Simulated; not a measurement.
## Cu2O (Cuprite): parallel and opposed starts

A self-consistent run ends on one state, which hangs on the start. Several orders of Cu2O (Cuprite) are therefore started and their energies compared.

Program: an electronic-structure code. Level of theory: PBEsol with U = 6 eV on Cu d; plane-wave spin-polarised DFT, collinear, default PAW files, self-consistent single point. Results are calculated unless marked as measured.

The database entry behind the starting cell differs from later determinations by our own check (0.1 to 0.3 % short, probably kX units), so it need not match the best structure at ambient conditions.

## 1. The structure

Symmetry: Pn-3m, No. 224, cubic system. Conventional cell: a = 4.260 Å, b = 4.260 Å, c = 4.260 Å, α = 90.00°, β = 90.00°, γ = 90.00°. Cu has 2 O at 1.84 Å nearest. Nearest to O lie 4 Cu at 1.84 Å. Farther neighbours and most contacts between anions are not listed.

## 2. Run 1 (ferro ++++)

A self-consistent run from these starting moments shows which magnetic state they lead to.

All moments start parallel, the simplest order.

input.yaml reads:

```yaml
crystal:
  lattice:
    - [4.26, 0.0, 0.0]
    - [0.0, 4.26, 0.0]
    - [0.0, 0.0, 4.26]
  atoms:
    - { symbol: Cu, position: [0.25, 0.25, 0.25], spin: 1.0 }
    - { symbol: Cu, position: [0.25, 0.75, 0.75], spin: 1.0 }
    - { symbol: Cu, position: [0.75, 0.75, 0.25], spin: 1.0 }
    - { symbol: Cu, position: [0.75, 0.25, 0.75], spin: 1.0 }
    - { symbol: O, position: [0.0, 0.0, 0.0] }
    - { symbol: O, position: [0.5, 0.5, 0.5] }
magnetization:
  spin_polarized: true
kpoints:
  mp_grid: { grid: [6, 6, 6] }
hamiltonian:
  xc: pbesol
  hubbard: { sites: [{ species: Cu, l: d, u_eff: 6.0 }] }
scf:
  occupations: { method: fermi_dirac, width: 0.02 }
checkpoint:
  write: ground.run
  compress: false
  write_wavefunctions: false
  write_every: 100000
output:
  write_density: true
  write_potential: true
  elf: true
  volumetric_format: npy
```

Launch:

```bash
$ dft run input.yaml --threads 4 --pin off --max-ram 15360MiB --backend cpu --events-out ev --progress --plain --runs-dir out
```

Numbers of over 12 decimals in the logs are rounded to 6 here.

The log of the run:

```text
Cu: projections on atomic orbitals take those of the free atom [Ne] 3s2 3p6 3d10 4s1, of charge +0.00 (hamiltonian.pseudopotentials.projection_atoms); the dataset's partial waves leave at most 2.0e-6 of an orbital's norm unspanned inside its sphere
O: projections on atomic orbitals take those of the free atom [He] 2s2 2p4, of charge +0.00 (hamiltonian.pseudopotentials.projection_atoms); the dataset's partial waves leave at most 1.9e-8 of an orbital's norm unspanned inside its sphere
Engine: dft, aarch64-unknown-linux-gnu
Pseudopotentials: kind: paw
Pseudopotential: Cu, paw, valence charge 19, recommended cutoff 420 eV (normal), Cu.paw
Pseudopotential: O, paw, valence charge 6, recommended cutoff 420 eV (normal), O.paw
Functional definition: PBEsol
  exchange = pbesol_x
  correlation = pbesol_c
Crystal: 6 atoms, lattice volume = 77.309 Å³
Basis set: ecut = 420 eV, 1503 PW (Γ)
Bands: 56, of which v1, the nominal top of the filled ones, is band 44 counted from 1 (43 counted from 0)
Symmetry: 48 space group operations
Space group: Pn-3m (ITA 224), of the structure as read, at distance tolerance 4.3e-5 Å
Magnetic group: BNS 224.110 (UNI 1612), of the structure as read, at distance tolerance 4.3e-5 Å
k-points: 20 of 216
Non-local potential: Cu, projectors of the file, l = 0: 3, l = 1: 2, l = 2: 3, l = 3: 1
Non-local potential: O, projectors of the file, l = 0: 2, l = 1: 2, l = 2: 1
PAW form: soft (Blöchl's): semilocal exchange-correlation on the pseudo side does not see the compensation charge
PAW frozen core: Cu, regenerated for the run's functional, and the local potential with it (the file was generated under x = pbe(κ = 0.804, μ = 0.219515), c = pbe(β = 0.066725))
PAW frozen core: O, regenerated for the run's functional, and the local potential with it (the file was generated under x = pbe(κ = 0.804, μ = 0.219515), c = pbe(β = 0.066725))
PAW one-centre angular grid: Cu, 590 points (default); XC on 64 Gauss nodes
PAW one-centre angular grid: O, 110 points (default); XC on 64 Gauss nodes
Initial density: superposition of atomic densities (chi_scale 0.1, normalization cell, long waves kept (reshape's long-wave potential 0.00 eV rms))
Starting moments: Σ|m| = 4 μB on 4 of 6 sites
Initial wavefunctions: pseudopotential atomic-orbital guess
Functional: x = pbesol(κ = 0.804, μ = 0.123457), c = pbesol(β = 0.046)
iter 1 solved again at ethr=2.78e-3 eV; its pass at ethr=3.10e-3 eV (dr2=2.45e0 eV) is discarded
SCF iter   1: F=—  HF=-27469.704383 eV  |F-HF|=—  |Δ(HF+E_count)|=         —  Δρ=1.09e-1 (↑1.09e-1 ↓1.06e-1)  dr2=2.46e0  dr2_m=7.38e0  M=0.009 μB ∫|m|=0.634 μB  β_m=0.30  ethr=2.78e-3  ⟨swp⟩=1.1  Hψ=10264  notcnv=0
preconditioner: auto → Resta (q_TF=auto, 2.788 Å⁻¹)  ε∞=6.8  [insulator: Δε(μ)=0.335 eV  Ē_g=13.077 eV  σ=0.020 eV  W_gap=0.71  n_scr=26 (ndim 8)  ℏωp=31.6 eV  f_vac=0.004  D(μ)=0.17/eV (n_scr^D=0)  ε∞_Penn≈6.8]
spin=Collinear: Resta preconditioning applied to the charge; magnetization (m = ρ↑ − ρ↓) channel mixes plain (no charge-response kernel on spin).
SCF iter   2: F=—  HF=-27469.992551 eV  |F-HF|=—  |Δ(HF+E_count)|=   2.88e-1  Δρ=8.16e-2 (↑8.16e-2 ↓6.92e-2)  dr2=4.04e-1  dr2_m=3.85e0  M=0.001 μB ∫|m|=0.521 μB  β_m=0.30  ethr=2.78e-3  ⟨swp⟩=2.0  Hψ=3163  notcnv=0  defer=4
SCF iter   3: F=—  HF=-27470.384453 eV  |F-HF|=—  |Δ(HF+E_count)|=   3.92e-1  Δρ=5.78e-2 (↑5.78e-2 ↓5.02e-2)  dr2=5.93e-2  dr2_m=2.03e0  M=0.000 μB ∫|m|=0.417 μB  β_m=0.30  ethr=4.59e-4  ⟨swp⟩=2.4  Hψ=3769  notcnv=0  defer=202
SCF iter   4: F=—  HF=-27470.610493 eV  |F-HF|=—  |Δ(HF+E_count)|=   2.26e-1  Δρ=4.18e-2 (↑4.18e-2 ↓3.65e-2)  dr2=2.11e-2  dr2_m=1.08e0  M=0.000 μB ∫|m|=0.334 μB  β_m=0.30  ethr=6.74e-5  ⟨swp⟩=2.0  Hψ=3052  notcnv=0  defer=208
SCF iter   5: F=—  HF=-27470.707013 eV  |F-HF|=—  |Δ(HF+E_count)|=   9.65e-2  Δρ=2.93e-2 (↑2.93e-2 ↓2.78e-2)  dr2=3.12e-3  dr2_m=5.78e-1  M=0.000 μB ∫|m|=0.266 μB  β_m=0.30  ethr=2.40e-5  ⟨swp⟩=2.0  Hψ=3419  notcnv=0  defer=208
SCF iter   6: F=—  HF=-27470.755807 eV  |F-HF|=—  |Δ(HF+E_count)|=   4.88e-2  Δρ=2.12e-2 (↑2.09e-2 ↓2.12e-2)  dr2=2.90e-4  dr2_m=3.13e-1  M=0.000 μB ∫|m|=0.211 μB  β_m=0.30  ethr=3.55e-6  ⟨swp⟩=2.0  Hψ=3435  notcnv=0  defer=208
SCF iter   7: F=—  HF=-27470.782309 eV  |F-HF|=—  |Δ(HF+E_count)|=   2.65e-2  Δρ=1.62e-2 (↑1.48e-2 ↓1.62e-2)  dr2=9.50e-4  dr2_m=1.71e-1  M=0.000 μB ∫|m|=0.168 μB  β_m=0.30  ethr=3.30e-7  ⟨swp⟩=2.0  Hψ=4084  notcnv=0  defer=204
Mixer restart at iter 7: flushing history
spin-set hold released at iteration 7 (site moments contracting): the magnetisation degrees of freedom join the quasi-Newton model from the next iteration; the mixer history was flushed
SCF iter   8: F=—  HF=-27470.796126 eV  |F-HF|=—  |Δ(HF+E_count)|=   1.38e-2  Δρ=1.19e-2 (↑1.11e-2 ↓1.19e-2)  dr2=3.58e-4  dr2_m=9.38e-2  M=0.000 μB ∫|m|=0.134 μB  β_m=0.65  ethr=3.30e-7  ⟨swp⟩=2.1  Hψ=3488  notcnv=0  defer=204
SCF iter   9: F=—  HF=-27470.813358 eV  |F-HF|=—  |Δ(HF+E_count)|=   1.72e-2  Δρ=6.04e-4 (↑2.97e-4 ↓6.04e-4)  dr2=9.14e-5  dr2_m=1.23e-4  M=0.000 μB ∫|m|=0.023 μB  β_m=0.75  ethr=3.30e-7  ⟨swp⟩=2.2  Hψ=4209  notcnv=0  defer=204
SCF iter  10: F=—  HF=-27470.813723 eV  |F-HF|=—  |Δ(HF+E_count)|=   3.65e-4  Δρ=7.93e-4 (↑7.93e-4 ↓4.35e-4)  dr2=6.19e-4  dr2_m=2.92e-5  M=0.000 μB ∫|m|=0.011 μB  β_m=0.61  ethr=1.04e-7  ⟨swp⟩=2.0  Hψ=4188  notcnv=0  defer=204
SCF iter  11: F=—  HF=-27470.813565 eV  |F-HF|=—  |Δ(HF+E_count)|=   1.58e-4  Δρ=1.53e-4 (↑1.34e-4 ↓1.53e-4)  dr2=1.48e-6  dr2_m=1.41e-5  M=0.000 μB ∫|m|=0.009 μB  β_m=0.81  ethr=1.04e-7  ⟨swp⟩=2.0  Hψ=3855  notcnv=0  defer=204
SCF iter  12: F=—  HF=-27470.813604 eV  |F-HF|=—  |Δ(HF+E_count)|=   3.88e-5  Δρ=3.68e-5 (↑1.61e-5 ↓3.68e-5)  dr2=3.76e-7  dr2_m=3.45e-7  M=0.000 μB ∫|m|=0.001 μB  β_m=0.90  ethr=1.69e-9  ⟨swp⟩=2.3  Hψ=3748  notcnv=0  defer=204
SCF iter  13: F=—  HF=-27470.813605 eV  |F-HF|=—  |Δ(HF+E_count)|=   1.05e-6  Δρ=2.37e-5 (↑9.45e-6 ↓2.37e-5)  dr2=4.32e-7  dr2_m=6.27e-8  M=0.000 μB ∫|m|=0.000 μB  β_m=0.95  ethr=1.14e-10  ⟨swp⟩=7.5  Hψ=8002  notcnv=0
iter 14 did not close the SCF: its close was put off for a magnetic moment that had not settled (scf_convergence_deferred on its scf_iter line)
SCF iter  14: F=-27470.813605 eV  HF=-27470.813605 eV  |F-HF|=4.25e-9  |Δ(HF+E_count)|=   2.30e-8  Δρ=2.85e-6 (↑2.37e-6 ↓2.85e-6)  dr2=1.10e-8  dr2_m=8.87e-10  M=0.000 μB ∫|m|=0.000 μB  β_m=0.95  ethr=1.14e-10  ⟨swp⟩=1.4  Hψ=5573  notcnv=0
iter 15 did not close the SCF: its close was put off for a magnetic moment that had not settled (scf_convergence_deferred on its scf_iter line)
SCF iter  15: F=-27470.813605 eV  HF=-27470.813605 eV  |F-HF|=3.44e-9  |Δ(HF+E_count)|=   1.86e-9  Δρ=2.18e-6 (↑2.18e-6 ↓1.24e-6)  dr2=5.27e-9  dr2_m=1.95e-10  M=0.000 μB ∫|m|=0.000 μB  β_m=0.89  ethr=1.25e-11  ⟨swp⟩=1.1  Hψ=5583  notcnv=0
SCF iter  16: F=-27470.813605 eV  HF=-27470.813605 eV  |F-HF|=2.55e-11  |Δ(HF+E_count)|=  6.66e-10  Δρ=2.93e-7 (↑7.97e-8 ↓2.93e-7)  dr2=4.36e-11  dr2_m=1.97e-11  M=0.000 μB ∫|m|=0.000 μB  ethr=5.99e-12  ⟨swp⟩=1.1  Hψ=5476  notcnv=0
SCF 1 converged in 16 iterations: F = -27470.813605 eV  dr2 = 4.36e-11
  greatest PAW one-centre occupation: 1.000 electrons in one spin orbital (limit 2), on the Cu atom at site 3 (counted from 0), in its partial waves of l = 0
WARN: the starting moments were not kept: the SCF closed with an absolute magnetisation of 3.8e-6 μB, where they sum to 4 μB in size (4 sites). That is at most 0.1 of that sum. Measured as dr2_m measures the in/out step, that magnetisation stands 4.1e-12 eV from none, at or under the dr2_threshold of 1.0e-7 eV: it is no larger than a step whose dr2_m would equal this threshold. The system may hold no moment; this SCF [...]
SCF converged after 16 iterations
Magnetization: 0.0000 μB (44.0000 up, 44.0000 down)
Absolute magnetization: 0.0000 μB (∫|ρ↑−ρ↓|, with the PAW one-centre terms)
Spin contamination: 0.0000 ħ² per cell (⟨S²⟩ above its minimum at these occupations)
Per-site moments (μB) at R_I (Å): [(2.5631334345318043e-9, 0.760912), (2.5631335589887284e-9, 0.760912), (2.5631335198191125e-9, 0.760912), (2.56313368578892e-9, 0.760912), (8.53731759193713e-7, 0.760912), (8.537317594013999e-7, 0.760912)]
Free energy (F): -27470.813605 eV
Harris-Foulkes:  -27470.813605 eV  (|F-HF|=2.55e-11)
Internal energy: -27470.813605 eV  (E = F + TS)
E sigma→0 (E₀):  -27470.813605 eV
Fermi energy:    10.206191 eV
--- Per-component energies (eV) ---
  E_band       = -1906.248217
  E_kinetic    = 1548.893458
  E_local      = -19807.336627  (includes V_loc(G=0)·N_el)
  E_nonlocal   = 1711.059456
  E_hartree    = 8662.870699
  E_xc         = -492.336282
  E_vxc        = -636.062330  (∫ρ·V_xc dr)
  E_hubbard    = 2.600133  (on-site DFT+U / exact-exchange correction)
  E_vhub       = -111.936655  (the Hubbard potential's part of the band-sum identity)
  E_paw        = -6847.206619  (= ΣΔE_a)
  E_vpaw       = -1936.612926  (= ΣTr[D̂ρ^β])
  E_aug_tail   = 0.005941  (compensation charges beyond the density's cutoff)
  E_ewald      = -12250.259150
  E_core_change = 0.895385  (= ΣΔE_core)
  E_smearing   = -0.000000  (= −TS)
  E_closure    = 0.000000  (closes the sum)
  Σ components = -27470.813605   (vs F -27470.813605, Δ=0.00e0)
--- Band table (eV; the first three rows and the last of 40) ---
  k-point 0 ↑: bands = [... 40 lower, 6.8449, 9.7569, 9.7569, 9.7569, 10.6314, 11.9910, 11.9910, 18.7333, ... 8 higher]
  k-point 1 ↑: bands = [... 40 lower, 7.1783, 8.9501, 9.6840, 9.6840, 10.9545, 12.4249, 12.7620, 18.2531, ... 8 higher]
  k-point 2 ↑: bands = [... 40 lower, 7.8472, 7.8472, 9.4884, 9.4884, 11.7648, 13.2956, 13.5313, 16.8444, ... 8 higher]
  k-point 19 ↓: bands = [... 40 lower, 8.4330, 9.0131, 9.0131, 9.0131, 13.2041, 13.2041, 13.2041, 15.5981, ... 8 higher]
Occupation matrices written to <dir>
```

Run time: 5.2 s. Hardware: 4 threads of Arm Neoverse V2, shared host; peak memory 0.48 GiB.

The site moment vanishes on all atoms.

The run ends non-magnetic by the rule used here (no moment over 0.15 μB; the largest is 0.000).

Valence density in the ac plane at fractional y = 0.250, with atoms of Cu within 0.2 Å of it. It is the smooth field of the valence electrons, not physical close to the nuclei.

Ten steps, logarithmic in the rise over the least value, from '_' (0 e/Å³) to '@' (44 e/Å³), each cell a mean:
```
__________________..::::....
________________::==**++--..
______________..--##@@@@++::
______________..--##@@@@**::
______________..::++####==..
________________..::----::__
__________________......____
____..::::....______________
__::==**++--..______________
..--##@@@@++::______________
..--##@@@@**::______________
..::++####==..______________
__..::----::________________
____......__________________
```
Columns run along a (4.3 Å), rows up along c (4.3 Å). Atoms in or near the plane, at fractional coordinates: Cu at (0.25, 0.25), Cu at (0.75, 0.75).

ELF in the ac plane at fractional y = 0.250, with atoms of Cu within 0.2 Å of it. It is the smooth field of the valence electrons, not physical close to the nuclei.

Ten even steps from '0' (0.03) to '9' (0.81), each cell a mean:
```
32100001122112
11000001223311
10000001258831
10000001259832
10000011135522
10000122112221
11111133211111
11221123210000
12233111100000
12588311000000
12598321000000
11355221000001
21122211000012
32111111111113
```
Columns run along a (4.3 Å), rows up along c (4.3 Å). Atoms in or near the plane, at fractional coordinates: Cu at (0.25, 0.25), Cu at (0.75, 0.75).

## 3. Start 2: antiferro q=(1/2,1/2,1/2) +−+−+−+−

Wavevectors q are in fractions of the reciprocal vectors of the first cell as typed.

Opposed moments come next; the k mesh has the same density, so that energies compare.

This order needs a doubled cell of 12 atoms.

input.yaml, the sections that differ from step 2:

```yaml
crystal:
  lattice:
    - [8.52, 0.0, 0.0]
    - [4.26, 4.26, 0.0]
    - [4.26, 0.0, 4.26]
  atoms:
    - { symbol: Cu, position: [0.875, 0.25, 0.25], spin: 1.0 }
    - { symbol: Cu, position: [0.375, 0.25, 0.25], spin: -1.0 }
    - { symbol: Cu, position: [0.375, 0.75, 0.75], spin: 1.0 }
    - { symbol: Cu, position: [0.875, 0.75, 0.75], spin: -1.0 }
    - { symbol: Cu, position: [0.875, 0.75, 0.25], spin: 1.0 }
    - { symbol: Cu, position: [0.375, 0.75, 0.25], spin: -1.0 }
    - { symbol: Cu, position: [0.875, 0.25, 0.75], spin: 1.0 }
    - { symbol: Cu, position: [0.375, 0.25, 0.75], spin: -1.0 }
    - { symbol: O, position: [0.0, 0.0, 0.0] }
    - { symbol: O, position: [0.5, 0.0, 0.0] }
    - { symbol: O, position: [0.75, 0.5, 0.5] }
    - { symbol: O, position: [0.25, 0.5, 0.5] }
kpoints:
  mp_grid: { grid: [3, 6, 6] }
# magnetization, hamiltonian, scf, checkpoint: as in step 2
# output: removed
```

The log of the run:

```text
[...]
Crystal: 12 atoms, lattice volume = 154.618 Å³
Basis set: ecut = 420 eV, 2975 PW (Γ)
Bands: 111, of which v1, the nominal top of the filled ones, is band 88 counted from 1 (87 counted from 0)
[... 1 set-up line as in the run before ...]
[...]
k-points: 10 of 108
[...]
Starting moments: Σ|m| = 8 μB on 8 of 12 sites
Starting magnetic order: antiferromagnet; a translation exchanges its spin sublattices: spin-degenerate at every k-point
[...]
SCF iter  16: F=-54941.627210 eV  HF=-54941.627210 eV  |F-HF|=1.31e-10  |Δ(HF+E_count)|=   1.74e-8  Δρ=3.57e-7 (↑3.57e-7 ↓3.57e-7)  dr2=7.60e-11  dr2_m=1.42e-10  M=0.000 μB ∫|m|=0.000 μB  ethr=4.95e-12  ⟨swp⟩=1.1  Hψ=2667  notcnv=0
SCF 1 converged in 16 iterations: F = -54941.627210 eV  dr2 = 7.60e-11
[...]
SCF converged after 16 iterations
Magnetization: 0.0000 μB (88.0000 up, 88.0000 down)
Absolute magnetization: 0.0000 μB (∫|ρ↑−ρ↓|, with the PAW one-centre terms)
[...]
Per-site moments (μB) at R_I (Å): [(-1.0745639237820204e-6, 0.760912), (1.0745639237820204e-6, 0.760912), (-1.0745639238856288e-6, 0.760912), (1.074563923885629e-6, 0.760912), (-1.0745639236780388e-6, 0.760912), (1.0745639236780386e-6, 0.760912), (-1.074563923812514e-6, 0.760912), (1.0745639238125144e-6, 0.760912), (9.896366742981874e-7, 0.760912), (-9.896366742981874e-7, 0.760912), (9.896366742681129e-7, 0.760912), (-9.89636674268113e-7, 0.760912)]
Free energy (F): -54941.627210 eV
[...]
Internal energy: -54941.627210 eV  (E = F + TS)
E sigma→0 (E₀):  -54941.627210 eV
Fermi energy:    10.206194 eV
[...]
Occupation matrices written to <dir>
```

Elapsed: 5.4 s, on 4 threads; peak memory 0.86 GiB; 19 s of CPU time.

The site moment vanishes on all atoms.

The run ends non-magnetic by the rule used here (no moment over 0.15 μB; the largest is 0.000).

## 4. Results

```
lowest state found        : non-magnetic
starts that kept a moment : 0 of 2
```

**Reading.** None of the 2 starts keeps a moment, so these runs find no magnetism at this level; orders in larger cells may still exist. The runs' energies spread over under 0.001 meV an atom.

What this leaves open: Only 1 distinct end states were reached, which is no proof of the ground state: further patterns and wavevectors are not in the ranking. The cell is a database entry; whether it is the phase that this substance takes at low temperature was not checked, so the results belong to this structure alone.

[Logs and program files are shortened in this print: banners, set-up blocks, solver, clock and traceback lines can be left out without a mark of their own.]

[Logs are printed without paths, hosts, clocks, repeated set-up lines and the standing remarks that a program may print on its own settings, such as how far it seeks lower states.]

[Hosts, paths, dates, database ids (printed as entryN), source tags and the programs' standing remarks are cut or masked in the printed files.]

[Where a cell is said to come from a database of computed structures, the database is the Materials Project.]
